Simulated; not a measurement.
## V_Ga (−1) in a 54-atom cell of GaN (F-43m)

How does the lattice of GaN (F-43m) respond to V_Ga at charge −1, and which states lie at the filling edge? The model is a cell of 54 host atoms with 1 Ga taken out.

Calculated with an electronic-structure code; plane-wave PAW DFT, r2SCAN and HSE06; relaxation and single points of a defect supercell at fixed charge in a uniform background.

## Step 1: The starting structure

The cell holds 53 atoms: 26 Ga and 27 N. Cell: a = 9.542 Å, b = 9.542 Å, c = 9.542 Å, α = 60.0°, β = 60.0°, γ = 60.0°. It derives from GaN (space group F-43m). Nearest the centre at fractional (0.333, 0.667, 0.667): N34 at 1.95 Å, N30 at 1.95 Å, N18 at 1.95 Å, N35 at 1.95 Å, Ga17 at 3.18 Å, Ga5 at 3.18 Å, Ga13 at 3.18 Å, Ga23 at 3.18 Å. The cell carries charge −1.

Structure file:

```xyz
53
Lattice="0.0000 6.7473 6.7473 6.7473 0.0000 6.7473 6.7473 6.7473 0.0000" Properties=species:S:1:pos:R:3 pbc="T T T"
Ga    0.0000    0.0000    0.0000
N     1.1245    1.1245    1.1245
Ga    2.2491    2.2491    0.0000
N     3.3736    3.3736    1.1245
Ga    4.4982    4.4982    0.0000
N     5.6227    5.6227    1.1245
Ga    2.2491    0.0000    2.2491
N     3.3736    1.1245    3.3736
Ga    4.4981    2.2491    2.2491
N     5.6228    3.3736    3.3736
Ga    6.7473    4.4982    2.2491
N     7.8719    5.6227    3.3736
Ga    4.4982    0.0000    4.4982
N     5.6227    1.1245    5.6227
Ga    6.7473    2.2491    4.4982
N     7.8719    3.3736    5.6227
Ga    8.9964    4.4982    4.4982
N    10.1209    5.6227    5.6227
Ga    0.0000    2.2491    2.2491
N     1.1245    3.3736    3.3736
Ga    2.2491    4.4981    2.2491
N     3.3736    5.6228    3.3736
Ga    4.4982    6.7473    2.2491
N     5.6227    7.8719    3.3736
Ga    2.2491    2.2491    4.4981
N     3.3736    3.3736    5.6228
Ga    4.4981    4.4981    4.4981
N     5.6228    5.6228    5.6228
Ga    6.7473    6.7473    4.4981
N     7.8719    7.8719    5.6228
Ga    4.4982    2.2491    6.7473
N     5.6227    3.3736    7.8719
Ga    6.7473    4.4981    6.7473
N     7.8719    5.6228    7.8719
N    10.1209    7.8719    7.8719
Ga    0.0000    4.4982    4.4982
N     1.1245    5.6227    5.6227
Ga    2.2491    6.7473    4.4982
N     3.3736    7.8719    5.6227
Ga    4.4982    8.9964    4.4982
N     5.6227   10.1209    5.6227
Ga    2.2491    4.4982    6.7473
N     3.3736    5.6227    7.8719
Ga    4.4981    6.7473    6.7473
N     5.6228    7.8719    7.8719
Ga    6.7473    8.9964    6.7473
N     7.8719   10.1209    7.8719
Ga    4.4982    4.4982    8.9964
N     5.6227    5.6227   10.1209
Ga    6.7473    6.7473    8.9964
N     7.8719    7.8719   10.1209
Ga    8.9964    8.9964    8.9964
N    10.1209   10.1209   10.1209
```

The host's dielectric constants go in as inputs: 6.00 for the electrons alone, 10.56 with the ions, computed on the host (DFPT, PBEsol).

The cell's shortest repeat is 9.5 Å.

## Step 2: Relaxation, r2SCAN

Each atom starts 0.05 Å or so off its site in a random direction: a symmetric start keeps its symmetry, and would miss off-centre moves and Jahn–Teller distortions. Forces are taken on a 2×2×2 shifted mesh. The cell holds 1 electron more than the neutral one, with a uniform background that keeps it neutral on the whole.

Contents of qm1.relax/input.yaml:

```yaml
crystal:
  lattice:
    - [0.0, 2.24909695, 2.24909695]
    - [2.24909695, 0.0, 2.24909695]
    - [2.24909695, 2.24909695, 0.0]
  atoms:
    - { symbol: Ga, position: [0.0, 0.0, 0.0] }
    - { symbol: "N", position: [0.25, 0.25, 0.25] }
  supercell: [3, 3, 3]
  defects: [{ vacancy: 34 }]
total_charge: -1
basis:
  ecutwfc: 500
  xc_grid: 2
hamiltonian:
  xc: r2scan
  pseudopotentials: { kind: paw, paw: { folder: soft_1 } }
kpoints:
  mp_grid: { grid: [2, 2, 2], shift: [0.5, 0.5, 0.5] }
scf:
  occupations: { method: fixed }
  max_iter: 60
output:
  forces: true
  charged_corrections:
    epsilon: 6.0
    static_epsilon: 10.56
    defect_position: [0.333333, 0.666667, 0.666667]
relax:
  f_tol: 0.02
  max_steps: 60
  random_displacement: { amplitude: 0.05, seed: 1285 }
checkpoint:
  write: "../qm1.relax.run"
  compress: false
  write_wavefunctions: true
  write_every: 100000
```

The run is started by

```
$ dft run input.yaml --threads 32 --pin off --max-ram 84787MiB --backend cuda --events-out ev --progress --plain --runs-dir out --max-vram 78GiB
```

Numbers of over 12 decimals in the logs are rounded to 6 here.

What it wrote:

```text
[... repeated set-up lines and file paths are left out, and long positions are rounded to six places ...]
Engine: dft, aarch64-unknown-linux-gnu
Pseudopotentials: kind: paw
Pseudopotential: Ga, paw, valence charge 13, recommended cutoff 500 eV (meta_gga), soft_1/Ga.paw
Pseudopotential: N, paw, valence charge 5, recommended cutoff 500 eV (meta_gga), soft_1/N.paw
Functional definition: r2SCAN
  parameter k0 = 0.174
  parameter k1 = 0.065
  parameter a1 = 4.9479
  exchange = r2scan_x(k0 = k0, k1 = k1, a1 = a1)
  correlation = r2scan_c
[...]
Crystal: 53 atoms, lattice volume = 614.353 Å³
Basis set: ecut = 500 eV, 15593 PW (Γ), exchange–correlation on 144×144×144 points (8 copies of the dense FFT grid, shifted against one another)
Bands: 290, of which v1, the nominal top of the filled ones, is band 237 counted from 1 (236 counted from 0)
Symmetry: 1 space group operations
k-points: 4 of 8 (time reversal used)
Non-local potential: Ga, projectors of the file, l = 0: 2, l = 1: 2, l = 2: 3, l = 3: 1
Non-local potential: N, projectors of the file, l = 0: 2, l = 1: 2, l = 2: 1
PAW form: soft (Blöchl's): semilocal exchange-correlation on the pseudo side does not see the compensation charge
PAW frozen core: Ga, regenerated for the run's functional (the file was generated under x = pbe(κ = 0.804, μ = 0.219515), c = pbe(β = 0.066725))
PAW frozen core: N, regenerated for the run's functional (the file was generated under x = pbe(κ = 0.804, μ = 0.219515), c = pbe(β = 0.066725))
PAW one-centre angular grid: Ga, 590 points (default); XC on 160 Gauss nodes
PAW one-centre angular grid: N, 302 points (default); XC on 160 Gauss nodes
Initial density: superposition of atomic densities (chi_scale 0.1, normalization cell, long waves kept (reshape's long-wave potential 0.21 eV rms))
Initial wavefunctions: pseudopotential atomic-orbital guess
[...]
Functional: x = r2scan, c = r2scan; τ floored in thin density (d = 2e-4 eV/Å³)
SCF iter   1: F=—  HF=-108962.736980 eV  |Δ(HF+E_count)|=         —  Δρ=1.08e-1  dr2=6.07e1  dr2_τ=7.32e0  Hψ=3063
preconditioner: auto → Resta (q_TF=auto, 2.613 Å⁻¹)  ε∞=4.5  [insulator: Δε(μ)=0.018 eV  Ē_g=17.491 eV  n_scr=168 (ndim 8)  ℏωp=32.6 eV  f_vac=0.001  ε∞_Penn≈4.5]
SCF iter   2: F=—  HF=-108952.240070 eV  |Δ(HF+E_count)|=    1.05e1  Δρ=5.86e-2  dr2=1.86e1  dr2_τ=1.50e0  Hψ=2233
[...]
SCF iter  37: F=-108952.568266 eV  HF=-108952.568267 eV  |Δ(HF+E_count)|=   4.08e-8  Δρ=1.16e-5  dr2=1.14e-6  dr2_τ=9.67e-8  Hψ=2142
SCF 1 converged in 37 iterations: F = -108952.568266 eV  dr2 = 1.14e-6
  greatest PAW one-centre occupation: 0.994 electrons in one spin orbital (limit 2), on the Ga atom at site 8 (counted from 0), in its partial waves of l = 2
relax step   1: F+E_penalty+E_count = -108952.56826560 eV  Δ(F+E_penalty+E_count) = +0.000e0 eV  max|allowed force component| = 1.773e0 eV/Å  Δτ_max = 0.0000 Å  (37 SCF iters, dr2 threshold 1.00e-5 eV, accepted)
[... the SCF cycles and remarks between the steps are left out from here to the last step ...]
relax step   2: F+E_penalty+E_count = -108953.86688802 eV  Δ(F+E_penalty+E_count) = -1.299e0 eV  max|allowed force component| = 9.204e-1 eV/Å  Δτ_max = 0.1280 Å  (39 SCF iters, dr2 threshold 1.00e-4 eV, accepted)
relax step   3: F+E_penalty+E_count = -108954.29541415 eV  Δ(F+E_penalty+E_count) = -4.285e-1 eV  max|allowed force component| = 7.409e-2 eV/Å  Δτ_max = 0.0756 Å  (44 SCF iters, dr2 threshold 5.30e-5 eV, accepted)
relax step   4: F+E_penalty+E_count = -108954.29690191 eV  Δ(F+E_penalty+E_count) = -1.488e-3 eV  max|allowed force component| = 4.772e-2 eV/Å  Δτ_max = 0.0108 Å  (60 SCF iters, accepted)
[...]
SCF iter   1: F=—  HF=-108954.295736 eV  |Δ(HF+E_count)|=         —  Δρ=4.78e-3  dr2=2.23e-1  dr2_τ=9.20e-3  Hψ=1668
[...]
SCF iter  44: F=-108954.297479 eV  HF=-108954.297479 eV  |Δ(HF+E_count)|=  9.90e-10  Δρ=1.34e-6  dr2=1.18e-8  dr2_τ=6.97e-10  Hψ=3090
SCF 5 converged in 44 iterations: F = -108954.297479 eV  dr2 = 1.18e-8
relax step   5: F+E_penalty+E_count = -108954.29747911 eV  Δ(F+E_penalty+E_count) = -5.772e-4 eV  max|allowed force component| = 9.101e-3 eV/Å  Δτ_max = 0.0047 Å  (44 SCF iters, accepted)
[...]
NSCF: frozen V_eff on 4 k-points
the band table was solved once a step of the walk had ended and its energy, with any forces and stress, was formed, with the checks that follow a solve (5097 applications of the Hamiltonian). They found nothing against the state; [...]
WARN: a fill by count may have filled part of one level: at k-index 0 the highest filled band, 9.482640 eV, and the lowest empty band, 9.482837 eV, stand 1.972e-4 eV apart, within the solve's uncertainty, 3.162e-4 eV. [...]
[...]
iter 1 solved again at ethr=3.18e-10 eV; its pass at ethr=3.10e-3 eV (dr2=1.51e-6 eV) is discarded
SCF iter   1: F=—  HF=-108954.297479 eV  |Δ(HF+E_count)|=         —  Δρ=1.34e-6  dr2=1.19e-8  dr2_τ=6.97e-10  Hψ=3228
[...]
SCF iter   2: F=—  HF=-108954.297480 eV  |Δ(HF+E_count)|=   1.27e-6  Δρ=7.62e-4  dr2=5.61e-3  dr2_τ=1.84e-4  Hψ=2247
SCF iter   3: F=—  HF=-108954.297479 eV  |Δ(HF+E_count)|=   1.15e-6  Δρ=2.39e-4  dr2=5.52e-4  dr2_τ=1.81e-5  Hψ=1822
SCF iter   4: F=—  HF=-108954.297480 eV  |Δ(HF+E_count)|=   1.06e-6  Δρ=7.92e-4  dr2=6.07e-3  dr2_τ=1.99e-4  Hψ=1914  recentre
[...]
SCF iter  11: F=—  HF=-108954.297479 eV  |Δ(HF+E_count)|=  7.86e-10  Δρ=2.16e-5  dr2=4.53e-6  dr2_τ=1.59e-7  Hψ=966
SCF iter  12: F=—  HF=-108954.297479 eV  |Δ(HF+E_count)|=  6.55e-10  Δρ=1.38e-5  dr2=1.84e-6  dr2_τ=3.57e-8  Hψ=966
SCF iter  13: F=-108954.297479 eV  HF=-108954.297479 eV  |Δ(HF+E_count)|=  1.46e-10  Δρ=2.60e-6  dr2=6.57e-8  dr2_τ=4.16e-9  Hψ=2142
SCF 6 converged in 13 iterations: F = -108954.297479 eV  dr2 = 6.57e-8
[...]
NSCF: frozen V_eff on 4 k-points
the band table was solved once a step of the walk had ended and its energy, with any forces and stress, was formed, with the checks that follow a solve (3872 applications of the Hamiltonian). They found nothing against the state; [...]
WARN: a fill by count may have filled part of one level: at k-index 0 the highest filled band, 9.482641 eV, and the lowest empty band, 9.482838 eV, stand 1.973e-4 eV apart, within the solve's uncertainty, 3.162e-4 eV. [...]
SCF converged after 13 iterations
Free energy (F): -108954.297479 eV
Harris-Foulkes:  -108954.297479 eV  (|F-HF|=5.67e-8)
Internal energy: -108954.297479 eV  (E = F + TS)
E sigma→0 (E₀):  -108954.297479 eV
Fermi energy:    9.482641 eV
--- Per-component energies (eV) ---
  E_band       = -592.682650
  E_kinetic    = 6387.281991
  E_local      = -38619.244277  (includes V_loc(G=0)·N_el)
  E_nonlocal   = -1341.696030
  E_hartree    = 24140.612740
  E_xc         = -3077.104998
  E_vxc        = -3733.779087  (∫ρ·V_xc dr)
  E_paw        = -55804.181704  (= ΣΔE_a)
  E_vpaw       = -11771.518167  (= ΣTr[D̂ρ^β])
  E_aug_tail   = 0.000504  (compensation charges beyond the density's cutoff)
  E_vtau       = 205.046905  (kinetic-family band-sum trace: ∫τ·v_τ [+ j·A + Jᵃ·Aᵃ] dr)
  E_ewald      = -40622.187758
  E_core_change = -17.777948  (= ΣΔE_core)
  E_smearing   = -0.000000  (= −TS)
  E_closure    = 0.000000  (closes the sum)
  E_deformation_potential = -17.595428  (in the stress; not in F)
  Σ components = -108954.297479   (vs F -108954.297479, Δ=0.00e0)
--- Forces (eV/Å), atoms counted from 1 ---
  atom   1  Ga     0.00099294    -0.00005046    -0.00110649
  atom   2  N     -0.00111515    -0.00019241     0.00175299
  [... 2 atoms left out ...]
  atom   5  Ga    -0.00212981     0.00633156     0.00226491
  [... 1 atom left out ...]
  [... 47 more lines of this table ...]
  max |Σ_I F_I| component: 7.49e-3 eV/Å
--- Charged-cell corrections in eV (Makov–Payne, q = -1.000 e, ε = 10.560) ---
  F (periodic)     = -108954.297479  (uncorrected; the corrections below are reported, never added to it)
  E_corr1          = +0.231646  (monopole, q²α_M/2εL)
  F Makov-Payne    = -108954.065833  (F + E_corr1; no measured alignment; for a localised charge, not one spread in a band: unchecked)
  no potential alignment in this run, which stands beside a crystal: run the host's input off dft write-host-input, and read the two finished runs by dft place-levels (neither reads a slab, a wire or a sheet, whose cell leaves a vacuum)
--- Band table (eV) ---
  k-point 0: bands = ["-7.7194", "-7.2540", "-7.0744", "-7.0736", "-7.0701", "-6.9736", "-6.9719", "-6.9362", "-6.9070", "-6.9054", [... rest cut ...]
  k-point 1: bands = ["-7.5457", "-7.3742", "-7.2387", "-7.1423", "-7.0869", "-6.9758", "-6.9202", "-6.9136", "-6.8532", "-6.8492", [... rest cut ...]
--- Relaxed structure (5 steps of the walk, 5 accepted, 0 SCFs on fresh bases) ---
  F+E_penalty+E_count = -108954.29747911 eV   max|allowed force component| = 9.101e-3 eV/Å
  atoms:
    - { symbol: Ga, position: [0.000488, -0.000183, -0.000344] }
    - { symbol: N, position: [0.083071, 0.083685, 0.083799] }
    [... 2 atoms left out ...]
    - { symbol: Ga, position: [0.002475, -0.003050, 0.667279] }
    [... 1 atom left out ...]
  [... 47 more lines of this table ...]
```

Elapsed: 14 s, on 1 × NVIDIA GB200 with 32 threads of Arm Neoverse V2, shared host; peak memory 2.3 GiB; 47 s of CPU time.

Relaxation path:

| step | energy less that of the first step (eV) | largest force component (eV/Å) |
| --- | --- | --- |
| 1 | 0.0000 | 1.7729 |
| 2 | -1.2986 | 0.9204 |
| 3 | -1.7271 | 0.0741 |
| 4 | -1.7286 | 0.0477 |
| 5 | -1.7292 | 0.0091 |

The atoms that moved most (Å, from the sites as typed, ahead of the random displacement, the mean shift of all atoms taken out):

```csv
atom,dx,dy,dz,length
N18,0.082,-0.095,-0.105,0.163
N35,0.081,0.092,0.104,0.161
N30,-0.081,0.091,-0.104,0.160
N34,-0.080,-0.088,0.101,0.156
Ga31,-0.027,-0.021,0.009,0.035
Ga46,0.026,-0.022,-0.005,0.035
Ga33,0.024,0.022,0.007,0.033
Ga5,-0.024,0.020,-0.006,0.031
```

The largest force component ends at 0.0091 eV/Å, within the tolerance of 0.02 eV/Å. The energy fell by 1.73 eV, counted from the randomly displaced start.

Neighbours of the ideal centre at the end:

| atom | distance (Å) |
| --- | --- |
| N34 | 2.100 |
| N30 | 2.103 |
| N18 | 2.113 |
| N35 | 2.113 |
| Ga46 | 3.142 |
| Ga33 | 3.142 |
| Ga29 | 3.148 |
| Ga50 | 3.149 |
| Ga31 | 3.153 |
| Ga5 | 3.154 |
| Ga13 | 3.155 |
| Ga21 | 3.157 |
| Ga23 | 3.158 |
| Ga25 | 3.159 |
| Ga52 | 3.160 |
| Ga17 | 3.160 |

(Continued in part 2 of 2.)

[Logs are printed without paths, hosts, clocks, repeated set-up lines and the standing remarks that a program may print on its own settings, such as how far it seeks lower states.]

[Hosts, paths, dates, database ids (printed as entryN), source tags and the programs' standing remarks are cut or masked in the printed files.]

[A defect's name tells the site on which it was built; relaxed atoms can leave that site.]

[For some hosts the program warned that the k-mesh of the response run may be too coarse for force constants and the static dielectric constant; such warnings are not shown here.]
